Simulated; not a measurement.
Planning a run of the program on AlPO4 (I-4). The input:

```yaml
crystal:
  lattice:
    - [-5.0207123082, 5.0207123082, 7.3781615666]
    - [5.0207123082, -5.0207123082, 7.3781615666]
    - [2.5103561541, 2.5103561541, -3.6890807833]
  atoms:
    - { symbol: Al, position: [0.0, 0.0, 0.0] }
    - { symbol: P, position: [0.375, 0.125, 0.5] }
    - { symbol: O, position: [0.480989315, 0.29905587, 0.82492434] }
    - { symbol: O, position: [0.431472855, 0.019010685, 0.63613311] }
    - { symbol: O, position: [0.3865937, 0.068527145, 0.17507566] }
    - { symbol: O, position: [0.20094413, 0.1134063, 0.36386689] }
    - { symbol: Al, position: [0.0, 0.5, 0.0] }
    - { symbol: P, position: [0.375, 0.625, 0.5] }
    - { symbol: O, position: [0.480989315, 0.79905587, 0.82492434] }
    - { symbol: O, position: [0.431472855, 0.519010685, 0.63613311] }
    - { symbol: O, position: [0.3865937, 0.568527145, 0.17507566] }
    - { symbol: O, position: [0.20094413, 0.6134063, 0.36386689] }
    - { symbol: Al, position: [0.5, 0.0, 0.0] }
    - { symbol: P, position: [0.875, 0.125, 0.5] }
    - { symbol: O, position: [0.980989315, 0.29905587, 0.82492434] }
    - { symbol: O, position: [0.931472855, 0.019010685, 0.63613311] }
    - { symbol: O, position: [0.8865937, 0.068527145, 0.17507566] }
    - { symbol: O, position: [0.70094413, 0.1134063, 0.36386689] }
    - { symbol: Al, position: [0.5, 0.5, 0.0] }
    - { symbol: P, position: [0.875, 0.625, 0.5] }
    - { symbol: O, position: [0.980989315, 0.79905587, 0.82492434] }
    - { symbol: O, position: [0.931472855, 0.519010685, 0.63613311] }
    - { symbol: O, position: [0.8865937, 0.568527145, 0.17507566] }
    - { symbol: O, position: [0.70094413, 0.6134063, 0.36386689] }
kpoints:
  mp_grid: { grid: [2, 2, 4] }
hamiltonian:
  xc: lda
scf:
  occupations: { method: fixed }
gw:
  n_empty_bands: 392
  ecut_chi: 60.0
  qp_bands: [v1, c1]
  qp_kpoints: band_edges
  screening: { model: contour_deformation }
```

```sh
dft run input.yaml --threads 16 --pin off --max-ram 36864MiB --backend cpu --events-out ev --progress --plain --runs-dir out
```

Question: Estimate wall time and host memory on 16 threads of Arm Neoverse V2, shared host.

It took 2.5 min; on shared hardware allow 74 s to 4.9 min. Peak host memory was 11 GiB. The sizes that set the cost: 7313 plane waves a state, 12 irreducible k points, 456 bands summed, 405 plane waves in the screening and 8 SCF cycles.

The screening grows as filled bands × empty bands × pairs of k points, times the square of the screening basis for the matrix.

[Paths, hosts, dates, memory and timing lines, banners, echoed tables and standing remarks are left out of the program output.]

[Logs are printed without paths, hosts, clocks, repeated set-up lines and the standing remarks that a program may print on its own settings, such as how far it seeks lower states.]

[Runs of the session that timed out or met a known fault of the program may be left out.]

[Cells called generated may have been cut or substituted from an entry of the Crystallography Open Database or the Materials Project.]

[Hosts, paths, dates, database ids (printed as entryN), source tags and the programs' standing remarks are cut or masked in the printed files.]
